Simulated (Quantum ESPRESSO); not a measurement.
## How volume moves the moments of CrCuO2

How does volume change the magnetic state of CrCuO2?

Program: Quantum ESPRESSO 7.5. Level of theory: PBE with U = 3.5 eV on Cr d and U = 6 eV on Cu d (ortho-atomic projectors); plane waves with GBRV 1.5 PBE potentials, no spin-orbit coupling. Results are calculated unless marked as measured.

## (1) The starting structure

Symmetry: R-3m, No. 166, trigonal system. The conventional cell has a = 2.973 Å, b = 2.973 Å, c = 17.100 Å, α = 90.00°, β = 90.00°, γ = 120.00°. Cr has 6 O at 1.99 Å nearest. Cu has 2 O at 1.85 Å nearest. O has 1 Cu at 1.85 Å and 3 Cr at 1.99 Å nearest. Farther neighbours and most contacts between anions are not listed.

The cell comes from the Crystallography Open Database.

## (2) Volume 0.92, ferro ++

All lengths scale alike; the factor is that of the volume. Atoms keep their fractional places. Seeded atoms are those given a starting moment.

pw.in

```
&CONTROL
  calculation = 'scf'
  prefix = 'pwscf'
  outdir = './tmp'
  pseudo_dir = './pseudo'
  disk_io = 'nowf'
  tprnfor = .true.
  tstress = .true.
/
&SYSTEM
  ibrav = 0
  celldm(1) = 8
  nat = 4
  ntyp = 3
  ecutwfc = 40
  ecutrho = 280
  nbnd = 33
  occupations = 'smearing'
  smearing = 'fd'
  degauss = 0.00367493
  nspin = 2
  starting_magnetization(1) = 0.2143
  starting_magnetization(2) = 0.0526
  starting_magnetization(3) = 0
/
&ELECTRONS
  conv_thr = 8d-09
  electron_maxstep = 150
  mixing_beta = 0.3
/
ATOMIC_SPECIES
Cr     51.9961 cr_pbe_v1.5.uspp.F.UPF
Cu     63.5460 cu_pbe_v1.2.uspp.F.UPF
O      15.9990 o_pbe_v1.2.uspp.F.UPF
CELL_PARAMETERS alat
   0.3415556684387    0.1971972571144    1.3095226408158
  -0.3415556684387    0.1971972571144    1.3095226408158
   0.0000000000000   -0.3943945142311    1.3095226408158
ATOMIC_POSITIONS crystal
Cr      0.5000000000    0.5000000000    0.5000000000
Cu      0.0000000000    0.0000000000    0.0000000000
O       0.1079200000    0.1079200000    0.1079200000
O       0.8920800000    0.8920800000    0.8920800000
K_POINTS automatic
8 8 8 0 0 0
HUBBARD {ortho-atomic}
U Cr-3d 3.5000
U Cu-3d 6.0000
```

On the command line:

```console
$ OMP_NUM_THREADS=1 mpirun -n 2 pw.x -nk 2 -in pw.in > pw.out
```

Output:

```text
Program PWSCF v.7.5 starts

     Message from routine setup:
     using ibrav=0 with symmetry is DISCOURAGED, use correct ibrav instead

     K-points division:     npool     =       2
     Subspace diagonalization in iterative solution of the eigenvalue problem:

     bravais-lattice index     =            0
     lattice parameter (alat)  =       8.0000  a.u.
     unit-cell volume          =     270.9546 (a.u.)^3
     number of atoms/cell      =            4
     number of atomic types    =            3
     number of electrons       =        45.00
     number of Kohn-Sham states=           33
     kinetic-energy cutoff     =      40.0000  Ry
     charge density cutoff     =     280.0000  Ry
     scf convergence threshold =      8.0E-09
     mixing beta               =       0.3000
     number of iterations used =            8  plain     mixing
     Exchange-correlation= SLA  PW   PBE  PBE
                           (   1   4   3   4   0   0   0)
     Hubbard projectors: ortho-atomic
     Hubbard parameters of DFT+U (Dudarev formulation) in eV:
     U(Cr-3d) =  3.5000
     U(Cu-3d) =  6.0000

     Internal variables: lda_plus_u =T, lda_plus_u_kind = 0

     Internal variables: orbital_resolved =F, hub_pot_fix =F, apply_U = F

     celldm(1)=   8.000000  celldm(2)=   0.000000  celldm(3)=   0.000000
     celldm(4)=   0.000000  celldm(5)=   0.000000  celldm(6)=   0.000000

     crystal axes: (cart. coord. in units of alat)
               a(1) = (   0.341556   0.197197   1.309523 )
               a(2) = (  -0.341556   0.197197   1.309523 )
               a(3) = (   0.000000  -0.394395   1.309523 )

     reciprocal axes: (cart. coord. in units 2 pi/alat)
               b(1) = (  1.463890  0.845177  0.254546 )
               b(2) = ( -1.463890  0.845177  0.254546 )
               b(3) = (  0.000000 -1.690355  0.254546 )

     PseudoPot. # 1 for Cr read from file:
     cr_pbe_v1.5.uspp.F.UPF
     Pseudo is Ultrasoft + core correction, Zval = 14.0

     PseudoPot. # 2 for Cu read from file:
     cu_pbe_v1.2.uspp.F.UPF
     Pseudo is Ultrasoft + core correction, Zval = 19.0

     PseudoPot. # 3 for O  read from file:
     o_pbe_v1.2.uspp.F.UPF
     Pseudo is Ultrasoft + core correction, Zval =  6.0

     atomic species   valence    mass     pseudopotential
     Cr               14.00    51.99610     Cr( 1.00)
     Cu               19.00    63.54600     Cu( 1.00)
     O                 6.00    15.99900     O ( 1.00)

     Starting magnetic structure
     atomic species   magnetization
     Cr              0.214
     Cu              0.053
     O               0.000

     12 Sym. Ops., with inversion, found

   Cartesian axes

     site n.     atom                  positions (alat units)
         1        Cr     tau(   1) = (   0.0000000  -0.0000000   1.9642840  )
         2        Cu     tau(   2) = (   0.0000000   0.0000000   0.0000000  )
         3        O      tau(   3) = (  -0.0000000  -0.0000000   0.4239711  )
         4        O      tau(   4) = (  -0.0000000  -0.0000000   3.5045969  )

     number of k points=    65  Fermi-Dirac smearing, width (Ry)=  0.0037
                       cart. coord. in units 2pi/alat
        k(    1) = (   0.0000000   0.0000000   0.0000000), wk =   0.0019531
        k(    2) = (   0.0000000  -0.2112944   0.0318182), wk =   0.0117188
        k(    3) = (   0.0000000  -0.4225887   0.0636364), wk =   0.0117188
        k(    4) = (   0.0000000  -0.6338831   0.0954546), wk =   0.0117188
        k(    5) = (  -0.0000000   0.8451774  -0.1272728), wk =   0.0058594
        [... 60 further k-points ...]

     Dense  grid:    21439 G-vectors     FFT dimensions: (  60,  60,  60)

     Smooth grid:     9115 G-vectors     FFT dimensions: (  45,  45,  45)

     Check: negative core charge=   -0.000006
     Generating pointlists ...
     new r_m :   0.1885 (alat units)  1.5080 (a.u.) for type    1
     new r_m :   0.1749 (alat units)  1.3991 (a.u.) for type    2
     new r_m :   0.1749 (alat units)  1.3991 (a.u.) for type    3

     Initial potential from superposition of free atoms

     starting charge      43.0000, renormalised to      45.0000

     negative rho (up, down):  8.478E-04 5.442E-04

     STARTING HUBBARD OCCUPATIONS:

     =================== HUBBARD OCCUPATIONS ===================
     ------------------------ ATOM    1 ------------------------
     Tr[ns(  1)] (up, down, total) =   3.40000  0.00000  3.40000
     Atomic magnetic moment for atom   1 =   3.40000
     [... lines left out ...]
     ------------------------ ATOM    2 ------------------------
     Tr[ns(  2)] (up, down, total) =   5.00000  3.00000  8.00000
     Atomic magnetic moment for atom   2 =   2.00000
     [... lines left out ...]
     Number of occupied Hubbard levels =   11.4000

     Atomic wfc used for Hubbard projectors are orthogonalized

     Starting wfcs are   31 randomized atomic wfcs +    2 random wfcs

     Self-consistent Calculation

     iteration #  1     ecut=    40.00 Ry     beta= 0.30
     Davidson diagonalization with overlap
     ethr =  1.00E-02,  avg # of iterations =  5.4

     =================== HUBBARD OCCUPATIONS ===================
     ------------------------ ATOM    1 ------------------------
     Tr[ns(  1)] (up, down, total) =   3.37434  0.39559  3.76993
     Atomic magnetic moment for atom   1 =   2.97874
     [... lines left out ...]
     ------------------------ ATOM    2 ------------------------
     Tr[ns(  2)] (up, down, total) =   4.51377  3.49183  8.00560
     Atomic magnetic moment for atom   2 =   1.02194
     [... lines left out ...]
     Number of occupied Hubbard levels =   11.7755

     negative rho (up, down):  4.049E-04 1.220E-03

     total energy              =    -642.24535070 Ry
     estimated scf accuracy    <       4.52579311 Ry

     total magnetization       =     3.86 Bohr mag/cell
     absolute magnetization    =     4.20 Bohr mag/cell

     iteration #  2     ecut=    40.00 Ry     beta= 0.30
     Davidson diagonalization with overlap
     ethr =  1.00E-02,  avg # of iterations =  2.3

     negative rho (up, down):  1.378E-04 1.557E-03

     total energy              =    -643.55537612 Ry
     estimated scf accuracy    <       1.61709117 Ry

     total magnetization       =     3.00 Bohr mag/cell
     absolute magnetization    =     3.16 Bohr mag/cell

     [... further iterations left out ...]

     iteration # 14     ecut=    40.00 Ry     beta= 0.30
     Davidson diagonalization with overlap
     ethr =  1.24E-10,  avg # of iterations =  2.3

     negative rho (up, down):  0.000E+00 4.290E-03

     total energy              =    -643.73738882 Ry
     estimated scf accuracy    <       0.00000010 Ry

     total magnetization       =     3.00 Bohr mag/cell
     absolute magnetization    =     3.11 Bohr mag/cell

     iteration # 15     ecut=    40.00 Ry     beta= 0.30
     Davidson diagonalization with overlap
     ethr =  1.24E-10,  avg # of iterations =  2.1

     negative rho (up, down):  0.000E+00 4.290E-03

     Magnetic moment per site  (integrated on atomic sphere of radius R)
     atom   1 (R=0.188)  charge= 10.8117  magn=  2.4223
     atom   2 (R=0.175)  charge= 16.1405  magn=  0.0033
     atom   3 (R=0.175)  charge=  5.0847  magn= -0.0099
     atom   4 (R=0.175)  charge=  5.0847  magn= -0.0099

     End of self-consistent calculation

     =================== HUBBARD OCCUPATIONS ===================
     ------------------------ ATOM    1 ------------------------
     Tr[ns(  1)] (up, down, total) =   3.58267  0.60110  4.18377
     Atomic magnetic moment for atom   1 =   2.98157
     [... lines left out ...]
     ------------------------ ATOM    2 ------------------------
     Tr[ns(  2)] (up, down, total) =   4.74732  4.74920  9.49651
     Atomic magnetic moment for atom   2 =  -0.00188
     [... lines left out ...]
     Number of occupied Hubbard levels =   13.6803

     Number of k-points >= 100: set verbosity='high' to print the bands.

     the Fermi energy is    13.6703 ev

!    total energy              =    -643.73738887 Ry
     estimated scf accuracy    <          1.6E-09 Ry
     smearing contrib. (-TS)   =      -0.00000000 Ry
     internal energy E=F+TS    =    -643.73738887 Ry

     The total energy is F=E-TS. E is the sum of the following terms:
     one-electron contribution =    -400.21850657 Ry
     hartree contribution      =     226.04310928 Ry
     xc contribution           =     -76.41160799 Ry
     ewald contribution        =    -393.37344139 Ry
     Hubbard energy            =       0.22305780 Ry

     total magnetization       =     3.00 Bohr mag/cell
     absolute magnetization    =     3.11 Bohr mag/cell

     convergence has been achieved in  15 iterations

     negative rho (up, down):  0.000E+00 4.290E-03

     Forces acting on atoms (cartesian axes, Ry/au):

     atom    1 type  1   force =     0.00000000    0.00000000    0.00000000
     atom    2 type  2   force =     0.00000000    0.00000000    0.00000000
     atom    3 type  3   force =    -0.00000000   -0.00000000   -0.00689458
     atom    4 type  3   force =    -0.00000000   -0.00000000    0.00689458

     Total force =     0.009750     Total SCF correction =     0.000016

     Computing stress (Cartesian axis) and pressure

     negative rho (up, down):  0.000E+00 4.290E-03
          total   stress  (Ry/bohr**3)                   (kbar)     P=      299.20
   0.00182785  -0.00000000  -0.00000000          268.89       -0.00       -0.00
   0.00000000   0.00182785   0.00000000            0.00      268.89        0.00
   0.00000000   0.00000000   0.00244600            0.00        0.00      359.82

=------------------------------------------------------------------------------=
   JOB DONE.
=------------------------------------------------------------------------------=
```

Run time: 95 s. Hardware: 2 MPI ranks of Intel Xeon 6975P-C (Granite Rapids), shared host; peak memory 0.38 GiB; 3.1 min of CPU time.

Spin moment in the atom's sphere by atom:

```tsv
atom	spin moment in the atom's sphere (μB)
Cr1	2.42
Cu2	0.00
O3	-0.01
O4	-0.01
```

This step gave:

```yaml
smearing_term_ts: 1.98e-11 eV
pressure: 29.92 GPa
magnetization: 3 μB
absolute_magnetization: 3.106 μB
final_state: ferromagnetic
```

The typed signs were not kept.

## (3) Volume 0.92, ferri +-

Changes to pw.in since step 2:

```diff
@@ -16,3 +16,3 @@
   ecutrho = 280
-  nbnd = 33
+  nbnd = 32
   occupations = 'smearing'
@@ -22,3 +22,3 @@
   starting_magnetization(1) = 0.2143
-  starting_magnetization(2) = 0.0526
+  starting_magnetization(2) = -0.0526
   starting_magnetization(3) = 0
```

Output:

```text
     [... lines left out ...]
Program PWSCF v.7.5 starts
     [... lines left out ...]
     number of atoms/cell      =            4
     [... lines left out ...]
     number of electrons       =        45.00
     number of Kohn-Sham states=           32
     kinetic-energy cutoff     =      40.0000  Ry
     charge density cutoff     =     280.0000  Ry
     scf convergence threshold =      8.0E-09
     [... lines left out ...]
     12 Sym. Ops., with inversion, found
     [... lines left out ...]
     number of k points=    65  Fermi-Dirac smearing, width (Ry)=  0.0037
     [... lines left out ...]
     iteration # 15     ecut=    40.00 Ry     beta= 0.30
     [... lines left out ...]
     Magnetic moment per site  (integrated on atomic sphere of radius R)
     atom   1 (R=0.188)  charge= 10.8117  magn=  2.4223
     atom   2 (R=0.175)  charge= 16.1405  magn=  0.0033
     atom   3 (R=0.175)  charge=  5.0847  magn= -0.0099
     atom   4 (R=0.175)  charge=  5.0847  magn= -0.0099
     [... lines left out ...]
     Tr[ns(  1)] (up, down, total) =   3.58268  0.60109  4.18377
     [... lines left out ...]
     Tr[ns(  2)] (up, down, total) =   4.74730  4.74920  9.49651
     [... lines left out ...]
     the Fermi energy is    13.5993 ev
!    total energy              =    -643.73738887 Ry
     estimated scf accuracy    <          7.3E-10 Ry
     smearing contrib. (-TS)   =      -0.00000000 Ry
     [... lines left out ...]
     total magnetization       =     3.00 Bohr mag/cell
     absolute magnetization    =     3.11 Bohr mag/cell
     convergence has been achieved in  15 iterations
     [... lines left out ...]
     Total force =     0.009746     Total SCF correction =     0.000010
     [... lines left out ...]
          total   stress  (Ry/bohr**3)                   (kbar)     P=      298.98
     [... lines left out ...]
```

It took 94 s on 2 MPI ranks; peak memory 0.38 GiB; 3.1 min of CPU time.

Spin moment in the atom's sphere by atom:

```tsv
atom	spin moment in the atom's sphere (μB)
Cr1	2.42
Cu2	0.00
O3	-0.01
O4	-0.01
```

Numbers from this step:

* smearing term TS: 8.19e-12 eV
* pressure: 29.90 GPa
* magnetization: 3 μB
* absolute magnetization: 3.106 μB
* final state: ferromagnetic

The typed signs were not kept.

## (4) Volume 0.92, no spin polarisation

Changes to pw.in since step 3:

```diff
@@ -16,3 +16,3 @@
   ecutrho = 280
-  nbnd = 32
+  nbnd = 31
   occupations = 'smearing'
@@ -20,6 +20,2 @@
   degauss = 0.00367493
-  nspin = 2
-  starting_magnetization(1) = 0.2143
-  starting_magnetization(2) = -0.0526
-  starting_magnetization(3) = 0
 /
```

Output:

```text
     [... lines left out ...]
Program PWSCF v.7.5 starts
     [... lines left out ...]
     number of atoms/cell      =            4
     [... lines left out ...]
     number of electrons       =        45.00
     number of Kohn-Sham states=           31
     kinetic-energy cutoff     =      40.0000  Ry
     charge density cutoff     =     280.0000  Ry
     scf convergence threshold =      8.0E-09
     [... lines left out ...]
     12 Sym. Ops., with inversion, found
     [... lines left out ...]
     number of k points=    65  Fermi-Dirac smearing, width (Ry)=  0.0037
     [... lines left out ...]
     iteration # 16     ecut=    40.00 Ry     beta= 0.30
     [... lines left out ...]
     Tr[ns(  1)] =   4.32237
     [... lines left out ...]
     Tr[ns(  2)] =   9.49091
     [... lines left out ...]
     the Fermi energy is    13.3768 ev
!    total energy              =    -643.49034605 Ry
     estimated scf accuracy    <          6.6E-09 Ry
     smearing contrib. (-TS)   =      -0.00286010 Ry
     [... lines left out ...]
     convergence has been achieved in  16 iterations
     [... lines left out ...]
     Total force =     0.026230     Total SCF correction =     0.000137
     [... lines left out ...]
          total   stress  (Ry/bohr**3)                   (kbar)     P=      181.66
     [... lines left out ...]
```

Elapsed: 49 s, on 2 MPI ranks; peak memory 0.27 GiB.

Read from the output:

```
smearing term TS : 0.03891 eV
pressure         : 18.17 GPa
final state      : non-magnetic (no spin polarisation)
```

[end of part 1 of 2]

[Logs and program files are shortened in this print: banners, set-up blocks, solver, clock and traceback lines can be left out without a mark of their own.]

[Logs are printed without paths, hosts, clocks, repeated set-up lines and the standing remarks that a program may print on its own settings, such as how far it seeks lower states.]

[Hosts, paths, dates, database ids (printed as entryN), source tags and the programs' standing remarks are cut or masked in the printed files.]

[Where a cell is said to come from a database of computed structures, the database is the Materials Project.]
